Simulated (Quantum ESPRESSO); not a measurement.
# HfN: heat capacity C_V against temperature, fitted and tested on a withheld row

The database entry behind the starting cell differs from later determinations by our own check (about 0.3 % short), so it need not match the best structure at ambient conditions.

System: HfN, 1 Hf and 1 N in the cell, space group Fm-3m. Cell as run: a = 3.212, b = 3.212, c = 3.212 Å, angles 60.0, 60.0, 60.0°, 2 atoms. From the study “HfN (Fm-3m): from the cell to the phonon bands”.

Method: DFT PBE, scalar-relativistic, plane waves, GBRV ultrasoft pseudopotentials (Quantum ESPRESSO 7.5). Settings shared by all rows: cutoff 45 Ry, 15×15×15 k-mesh, Marzari-Vanderbilt occupations, smearing width 0.02 Ry, 3×3×3 q-mesh, acoustic sum rule “crystal”, DOS mesh 17×17×17. These are harmonic frequencies at zero temperature: anharmonic shifts and linewidths and thermal expansion are left out. Spin-orbit coupling is left out, which can matter for the heavy elements here. The runs are without spin polarisation, although the cell has an odd electron count or an open d or f shell, so a magnetic state was not tested.

Harmonic thermodynamic functions per atom, summed over the density of states scaled to three modes an atom; melting is ignored.

Computed values, one withheld:

```
temperature (K)  heat capacity C_V (J/mol-atom/K)
              0                              0.00
             50                              4.56
            100                              9.97
            200                             16.43
            300                             20.08
            400                             21.92
            500                             22.91
            600                             23.49
            700                                 ?
            800                             24.10
            900                             24.28
           1000                             24.40
```

Q: Fit the rows given and predict the heat capacity C_V at temperature = 700 K.

**Law.** At high temperature the harmonic heat capacity approaches 3R as C_V = 3R (1 − Θ²/20T² + b/T⁴), a parabola in 1/T², with Θ the second-moment Debye temperature. Only rows above 0.85 × 3R are used. In symbols, C_V = c0 + c1 w + c2 w², w = 10⁴/T², with heat capacity C_V in J/mol-atom/K.

**Fit.** Least squares on 6 rows gives c0 = 24.9419, c1 = -55.3259 and c2 = 111.75.

```
temperature (K)         w  computed     fit  computed − fit
            400    0.0625     21.92  21.921          -0.001
            500      0.04     22.91  22.908           0.002
            600  0.027778     23.49  23.491          -0.001
            800  0.015625     24.10  24.105          -0.005
            900  0.012346     24.28  24.276           0.004
           1000      0.01     24.40  24.400           0.000
```

The intercept, 24.94, stands against 3R = 24.94 J/(mol K). From the linear term, Θ = √(−20 × 10⁴ c1 / c0) = 666 K.

**Prediction.** At temperature = 700 K, w = 0.020408, so the law predicts 23.859 J/mol-atom/K. The computed value is 23.86 J/mol-atom/K, within one unit of its last digit of the prediction. The row lies between fitted rows, so this is an interpolation. The miss is of the size of the rounding of the printed values.

Wall times in the study that this comes from, which may hold more runs than are used here (PBE, HfN, 2 atoms, k-mesh 15×15×15, cutoff 45 Ry, q-mesh 3×3×3), on shared hosts:

| program | run | hardware | wall time |
| --- | --- | --- | --- |
| Quantum ESPRESSO's ph.x | phonons by linear response | 4 MPI ranks of Arm Neoverse V1 | 27 min |
| Quantum ESPRESSO's matdyn.x | phonon density of states, Eliashberg function | 1 thread of Arm Neoverse V1 | 36 s |

Each time is that of one step. Some steps read the files of earlier runs, which need not all be listed here.

[Host names and launcher messages were left out of these logs when they were recorded.]

[Logs are printed without paths, hosts, clocks, repeated set-up lines and the standing remarks that a program may print on its own settings, such as how far it seeks lower states.]

[Hosts, paths, dates, database ids (printed as entryN), source tags and the programs' standing remarks are cut or masked in the printed files.]
